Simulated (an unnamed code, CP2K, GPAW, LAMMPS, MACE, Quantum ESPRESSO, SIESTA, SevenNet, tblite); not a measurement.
# GPAW on glassy 83P2O5-8BaO-8K2O (mol %) (75 atoms): settings against a plane-wave reference

Aim: run glassy 83P2O5-8BaO-8K2O (mol %) (75 atoms) in GPAW and see how near its forces come to a plane-wave reference.

Method: the method is named at each step, in GPAW 26.7.0.

### 1. The starting structure

The cell holds 75 atoms: 20 P, 1 Ba, 2 K and 52 O. Cell: a = 10.140 Å, b = 10.140 Å, c = 10.140 Å, α = 90.0°, β = 90.0°, γ = 90.0°. 75 atoms (20 P, 1 Ba, 2 K, 52 O) placed at random at 2.53 g/cm³, melted at 4000 K for 10 ps at fixed volume with the Morse and Coulomb pair potential with partial charges (Pedone, Malavasi, Menziani, Cormack and Segre, J. Phys. Chem. B 110, 11780 (2006)). Quenched from 4000 K to 300 K at 20 K/ps and fixed volume, held 10 ps at zero pressure.

The yardstick, on the same geometry:

- method: Kohn-Sham DFT, PBE, SSSP efficiency 1.3.0 pseudopotentials, plane waves (Quantum ESPRESSO 7.5); sssp-pbe-1.3.0-efficiency, cutoffs 60/480 Ry, Γ point
- r.m.s. force component: 1.532 eV/Å
- longest force: 8.042 eV/Å
- pressure: 3.055 GPa
- time: 4.2 min on 4 MPI ranks of Arm Neoverse V1, shared host
- CPU time: 17 min

### 2. PBE, LCAO dzp, h 0.18 Å

Method: Kohn-Sham DFT, PBE, PAW, atomic orbitals (dzp).

The input, run.py:

```python
import numpy as np
from ase.io import read
from gpaw import GPAW, FermiDirac

atoms = read("structure.xyz")
atoms.calc = GPAW(
    mode="lcao",
    basis="dzp",
    h=0.18,
    xc="PBE",
    kpts={"size": (1, 1, 1), "gamma": True},
    occupations=FermiDirac(0.05),
    maxiter=200,
    symmetry={"point_group": False},
    txt="gpaw.txt",
)
energy = atoms.get_potential_energy(force_consistent=True)
forces = atoms.get_forces()
print(f"energy {energy:.6f} eV")
print("forces (eV/A)")
for i, (a, f) in enumerate(zip(atoms, forces)):
    print(f"{i:4d} {a.symbol:2s} {f[0]:10.5f} {f[1]:10.5f} {f[2]:10.5f}")
print(f"Fermi level {atoms.calc.get_fermi_level():.4f} eV")
for k in range(len(atoms.calc.get_ibz_k_points())):
    for s in range(atoms.calc.get_number_of_spins()):
        e = atoms.calc.get_eigenvalues(kpt=k, spin=s)
        n = np.searchsorted(e, atoms.calc.get_fermi_level())
        print(f"k {k} spin {s} levels about the Fermi level:", np.round(e[max(n - 6, 0):n], 4).tolist(), "|", np.round(e[n:n + 6], 4).tolist())
```

The input, structure.xyz:

```xyz
75
Lattice="10.13964 0.00000 0.00000 0.00000 10.13964 0.00000 0.00000 0.00000 10.13964" Properties=species:S:1:pos:R:3 pbc="T T T"
P 0.89918 6.23263 6.16064
P 6.53530 1.09944 8.88496
P 2.82105 1.21706 0.84909
P 8.22365 5.99395 4.93456
P 4.69161 5.37888 2.58145
P 3.06937 4.16638 0.18738
P 5.03433 7.84646 8.14081
P 4.74637 4.81734 7.75155
P 10.05528 7.93143 8.52561
P 6.65992 8.43456 5.57335
P 6.77369 3.46157 4.00719
P 7.64407 1.23268 6.06442
P 7.57269 4.81156 9.07173
P 2.49952 9.66946 8.43152
P 8.50584 8.79644 2.07193
P 9.45603 3.80328 2.18509
P 0.35996 6.49150 1.04824
P 9.15964 1.24870 0.40123
P 5.25193 1.09011 2.76832
P 5.79349 7.71738 0.94623
Ba 2.85573 8.43547 3.59592
K 2.08187 2.37308 4.96254
K 0.76311 2.75778 7.52594
O 8.37149 6.12505 3.46613
O 9.56807 7.71079 1.59588
O 6.20820 4.74697 8.29473
O 3.85357 4.49511 9.04821
O 3.99877 4.56740 1.44003
O 7.14743 4.53161 0.32954
O 5.84064 8.25417 6.91797
O 0.21080 7.00244 9.74632
O 7.78440 1.29260 9.81324
O 7.91886 6.27684 8.88892
O 1.62954 7.30389 5.43099
O 6.98530 1.43892 7.43590
O 0.23838 1.14132 9.71276
O 4.24212 1.30477 1.60815
O 5.69290 2.45024 3.34344
O 5.50978 2.12273 9.30890
O 4.47483 0.38419 3.88206
O 5.72880 8.06284 4.50271
O 7.17126 9.90856 5.70527
O 1.75183 4.92584 0.07939
O 9.29643 2.53552 1.24363
O 3.65199 8.60470 8.16089
O 2.69319 2.67950 0.39169
O 4.68979 8.70762 1.35253
O 5.51424 7.49684 9.60437
O 4.58281 6.40115 7.65401
O 1.20814 8.83974 8.59395
O 0.22257 6.99737 7.34201
O 5.97620 9.82693 8.85687
O 8.99062 10.09432 1.26340
O 9.10235 1.31562 6.16500
O 1.82169 0.81198 1.85616
O 5.35606 6.50651 1.77099
[... 15 atom lines left out ...]
O 8.49073 8.90331 3.52018
O 0.48001 3.68201 3.13538
O 1.65438 6.85916 1.68460
O 6.52608 0.46815 2.27108
```

Started as:

```bash
OMP_NUM_THREADS=1 python run.py > output.txt
```

Log:

```text
energy -456.085689 eV
forces (eV/A)
   0 P     1.29281   -0.73593   -0.08938
   1 P    -5.32318    0.14178    2.44100
   2 P     1.64965   -1.59401    4.51686
   3 P     0.12745   -1.48510   -5.04701
   4 P     0.69538   -1.15922    0.84468
   5 P    -2.59213    3.93914    1.53037
   6 P     0.73240    0.63251    1.65088
   7 P     4.43167   -1.14629    1.32420
   8 P    -2.63189   -0.73854   -0.51171
   9 P    -2.17159    0.72927   -2.82443
  10 P     1.03924    1.98862   -2.09685
  11 P     2.24180    0.47758    0.83096
  12 P     2.93638    1.33573    1.44020
  13 P    -0.10221    2.45406   -2.46522
  14 P     1.00813   -0.70312   -0.38205
  15 P     0.15536   -1.35736    3.79489
  16 P     0.24019    1.17372    2.59634
  17 P     0.19815   -0.81762   -2.16219
  18 P     2.53885   -5.70395    1.42514
  19 P    -2.76505    6.58291    4.02058
  20 Ba    0.82153    0.16625   -0.97317
  21 K     0.48423    0.07653   -0.89051
  22 K    -0.96494    0.15315    1.22600
  23 O    -0.10432    0.88640   -1.25815
[...]
67 O    -1.02004   -1.21112   -1.77995
  68 O    -0.95524   -1.02834    2.84740
  69 O    -2.18901    1.50823    2.44387
  70 O    -0.40124   -0.04265   -0.31759
  71 O     0.10880    0.89814    2.29026
  72 O     0.15938   -0.61193    0.10727
  73 O     1.24525   -0.13857    0.78811
  74 O     0.44777    0.07657   -0.45655
Fermi level 4.4424 eV
k 0 spin 0 levels about the Fermi level: [2.7557, 2.8896, 3.0349, 3.555, 3.7884, 4.3493] | [4.5356, 5.2754, 5.6109, 6.1334, 6.3874, 6.6313]
```

gpaw.txt:

```text
Input parameters:
  mode=LCAO(),
  basis={'default': 'dzp'},
  h=0.18,
  kpts=MonkhorstPack(size=(1, 1, 1), gamma=True),
  maxiter=200,
  occupations=Occupations(name='fermi-dirac', width=0.05, fixmagmom=False),
  symmetry=Symmetry(point_group=False),
  xc=XC(name='PBE')
Unit cell  # Å
| periodic |         x |         y |         z |   lengths |    angles |
|----------|-----------|-----------|-----------|-----------|-----------|
|      yes | 10.139640 |  0.000000 |  0.000000 | 10.139640 | 90.000000 |
|      yes |  0.000000 | 10.139640 |  0.000000 | 10.139640 | 90.000000 |
|      yes |  0.000000 |  0.000000 | 10.139640 | 10.139640 | 90.000000 |
Number of symmetries: 1
Symmetry operations  # r_c * U_cc + t_c -> r_c
|   | kind |            matrix            |
|---|------|------------------------------|
| 0 |  E   |  1, 0, 0,  0, 1, 0,  0, 0, 1 |
BZ-sampling:
  Number of BZ points: 1
  Number of IBZ points: 1
  Monkhorst-Pack size: [1, 1, 1]
  Monkhorst-Pack shift: [0, 0, 0]
[... lines left out ...]
  Fermi-Dirac:
    width: 0.0500  # eV
FastPoissonSolver using
    Stencil: 6*3+1=19 point O(h^6) finite-difference Laplacian
xc functional:
  name: PBE with 2 nearest neighbor stencil
interpolation: tri-quintic # 5. degree polynomial
convergence criteria:
- Maximum [total energy] change in last 3 cyles: 0.0005 eV / valence electron
- Maximum integral of absolute [dens]ity change: 0.0001 electrons / valence electron
- Maximum integral of absolute [eigenst]ate change: 4e-08 eV^2 / valence electron
maximum number of iterations: 200
SCF iterations
|iter     |      energy | eigst |  dens |
|---------|-------------|-------|-------|
|iter:   1| -520.955118 |      c|       |
|iter:   2| -505.372356 |      c| -0.82 |
|iter:   3| -456.985618 |      c| -0.87 |
|iter:   4| -463.800300 |      c| -1.47 |
[...]
|iter:   8| -456.129615c|      c| -2.39 |
[...]
|iter:  10| -456.160164 |      c| -2.10 |
|iter:  11| -456.116167 |      c| -2.74 |
|iter:  12| -456.051136c|      c| -2.86 |
|iter:  13| -456.051645c|      c| -3.54 |
|iter:  14| -456.046558c|      c| -3.55 |
|iter:  15| -456.046220c|      c| -4.44c|
Converged in 15 steps
Energy contributions relative to reference atoms: (reference = -546224.941781)
Energy contributions:
  Kinetic:         453.277854
  Coulomb:        -317.304703
  Zero:              5.923558
  External:          0.000000
  Xc:             -597.903460
  Entropy:          -0.078938
  Spinorbit:         0.000000
  ----------------------------
  Free energy:    -456.085689
  Extrapolated:   -456.046220
dipole moment: (-27.623447, 23.018273, -47.203478)  # |e|*Ang
Fermi level: 4.442
Eigenvalues  # (at kpt = [0.000, 0.000, 0.000])
| band index |      eig [eV] | occ [0-2] |
|------------|---------------|-----------|
|          0 |       -27.153 |     2.000 |
|        ... |               |           |
|        212 |         2.608 |     2.000 |
|        213 |         2.641 |     2.000 |
[...]
|        227 |         7.427 |     0.000 |
|        ... |               |           |
|        267 |        10.996 |     0.000 |
Gap: 0.186 eV
Transition (v -> c):
  (s=0, k=0, n=219, [0.00, 0.00, 0.00]) -> (s=0, k=0, n=220, [0.00, 0.00, 0.00])
No difference between direct/indirect transitions
```

Banners, paths, timers and routine set-up lines are dropped from the logs unmarked, and long logs keep their key lines alone; longer cuts are marked.

Numbers from this run, and their distance from the reference:

| Quantity | Value |
| --- | --- |
| r.m.s. force component | 1.7 eV/Å |
| r.m.s. difference of force components | 471.2 meV/Å |
| longest difference of force vectors | 1481 meV/Å |
| force difference over r.m.s. force | 30.76 % |
| slope of forces against the reference's | 1.069 |
| correlation of force components | 0.9628 |
| gap (highest filled to lowest empty level) | 0.1863 eV |

This run lies far from the reference in forces at the same functional.

Length of the force difference by element (eV/Å):

```csv
element,atoms,mean,most
Ba,1,0.23,0.23
K,2,0.23,0.23
O,52,0.82,1.5
P,20,0.38,0.64
```

Levels nearest the highest filled one (eV from it): -1.59, -1.46, -1.31, -0.79, -0.56, 0.00, 0.19, 0.93, 1.26, 1.78, 2.04, 2.28.

A closer look about Ba21, the only Ba atom: 9 atoms, nearest first, numbered in the order of the input, with positions taken from that point.

```csv
atom,x,y,z,distance (Å),bonds,Fx,Fy,Fz (eV/Å)
Ba21,0.00,0.00,0.00,0.00,7,0.82,0.17,-0.97
O34,-1.23,-1.13,1.84,2.48,2,0.71,1.31,-1.23
O40,1.62,2.09,0.29,2.66,2,-1.24,0.30,0.87
O74,-1.20,-1.58,-1.91,2.75,2,1.25,-0.14,0.79
O70,0.79,-2.66,-0.09,2.78,2,-2.19,1.51,2.44
O47,1.83,0.27,-2.24,2.91,2,0.45,-0.27,-0.25
O41,2.87,-0.37,0.91,3.04,2,-1.74,0.40,-1.64
O55,-1.03,2.52,-1.74,3.23,2,-1.29,-0.63,1.18
O56,2.50,-1.93,-1.82,3.65,2,1.90,-1.70,-0.14
```

Atoms are counted from 1 here, from 0 in the log.

Forces lie 31 % from the reference's.

### 3. PBE, LCAO sz(dzp), h 0.18 Å

Method: Kohn-Sham DFT, PBE, PAW, atomic orbitals (sz(dzp)).

run.py, as its differences from that of step 2:

```diff
@@ -7,3 +7,3 @@
     mode="lcao",
-    basis="dzp",
+    basis="sz(dzp)",
     h=0.18,
```

structure.xyz is that of step 2.

Log:

```text
energy -241.549496 eV
forces (eV/A)
   0 P    -0.40529   -1.55261   -0.65899
   1 P    -2.98087   -0.33886    2.12929
   2 P     3.74668   -1.38999    1.71557
   3 P    -0.29693   -1.37164   -1.41027
   4 P     3.32335   -2.26322   -0.70586
   5 P    -0.70555    2.54433    2.00649
[...]
72 O     6.01289   -1.27115    4.85585
  73 O     8.00555    2.14539    4.24917
  74 O     6.81747   -3.18822   -2.92597
Fermi level 4.8263 eV
k 0 spin 0 levels about the Fermi level: [4.186, 4.2224, 4.2958, 4.3429, 4.5723, 4.7887] | [4.8624, 5.8779, 6.0948, 6.5132, 6.8921, 7.1764]
```

gpaw.txt:

```text
Input parameters:
  mode=LCAO(),
  basis={'default': 'sz(dzp)'},
  h=0.18,
  kpts=MonkhorstPack(size=(1, 1, 1), gamma=True),
  maxiter=200,
  occupations=Occupations(name='fermi-dirac', width=0.05, fixmagmom=False),
[... lines left out ...]
  Fermi-Dirac:
[... lines left out ...]
convergence criteria:
- Maximum [total energy] change in last 3 cyles: 0.0005 eV / valence electron
[... lines left out ...]
Converged in 23 steps
[... lines left out ...]
  Free energy:    -241.549496
[... lines left out ...]
Fermi level: 4.826
[... lines left out ...]
|        ... |               |           |
|        267 |        12.909 |     0.000 |
Gap: 0.074 eV
Transition (v -> c):
  (s=0, k=0, n=219, [0.00, 0.00, 0.00]) -> (s=0, k=0, n=220, [0.00, 0.00, 0.00])
No difference between direct/indirect transitions
```

Numbers from this run, and their distance from the reference:

- r.m.s. force component: 3.396 eV/Å
- r.m.s. difference of force components: 3118 meV/Å
- longest difference of force vectors: 10180 meV/Å
- force difference over r.m.s. force: 203.5 %
- slope of forces against the reference's: 0.8869
- correlation of force components: 0.4
- gap (highest filled to lowest empty level): 0.0737 eV

This is a coarse setting, run to see what it loses.

Against the first run (31 %), the force difference from the reference is 204 % (23 SCF steps against 15), with 317 basis functions against 1003: the smaller basis costs accuracy.

### 4. The ladder

Differences are against the plane-wave reference, forces as r.m.s. over components; share is that over the reference's r.m.s. force, slope the least-squares factor from reference forces to these. Total energies of different programs have different zeros and aren't compared.

```csv
run,"Δ force, r.m.s. (meV/Å)",share (%),slope,cores,CPU time,memory (GiB)
reference,-,-,-,4,17 min,3.2
"GPAW PBE, LCAO dzp, h 0.18 Å",471,30.8,1.069,1,-,-
"GPAW PBE, LCAO sz(dzp), h 0.18 Å (coarse)",3118,204,0.887,1,-,-
```

Rows marked coarse were listed beforehand as settings not expected to be converged; some can still land near the reference.

CPU time is summed over cores on a shared host, where runs went side by side, so it is rough. Memory under MPI is the largest rank's times the ranks.

### 5. Outcome

| Property | Result |
| --- | --- |
| nearest in forces | GPAW PBE, LCAO dzp, h 0.18 Å, 31 % |

In words: The PBE run in local orbitals, coarse settings apart, differs by 31 % (GPAW PBE, LCAO dzp, h 0.18 Å); basis, grid and potentials can all enter. Runs with settings chosen to be coarse differ by 204 % (GPAW PBE, LCAO sz(dzp), h 0.18 Å), their programs' other errors included. In our tests on small cells the SSSP efficiency potentials stood apart from two norm-conserving sets, for C–F bonds most and for P–O bonds less, so differences between them and other runs here needn't be the other run's error. The quench rate of 20 K/ps is many orders above laboratory rates, so the cell is likely richer in defects and strain than a real sample. The network of bonds at the start is that of the classical potential that made the cell, and needn't be the one that DFT or experiment would give. The reference's stress is far from hydrostatic: its diagonal is 0.6, 2.3, 6.3 GPa, compression counted positive. The electronic-structure runs sample only Γ, in a cell whose shortest periodic width is 10 Å. Spin–orbit coupling is left out, which matters for the levels of the heavy elements.

[Also dropped from logs without a mark: logging warnings of Python, and SIESTA's first energy breakdown and zero terms.]

[Logs are printed without paths, hosts, clocks, repeated set-up lines and the standing remarks that a program may print on its own settings, such as how far it seeks lower states.]

[Hosts, paths, dates, database ids (printed as entryN), source tags and the programs' standing remarks are cut or masked in the printed files.]
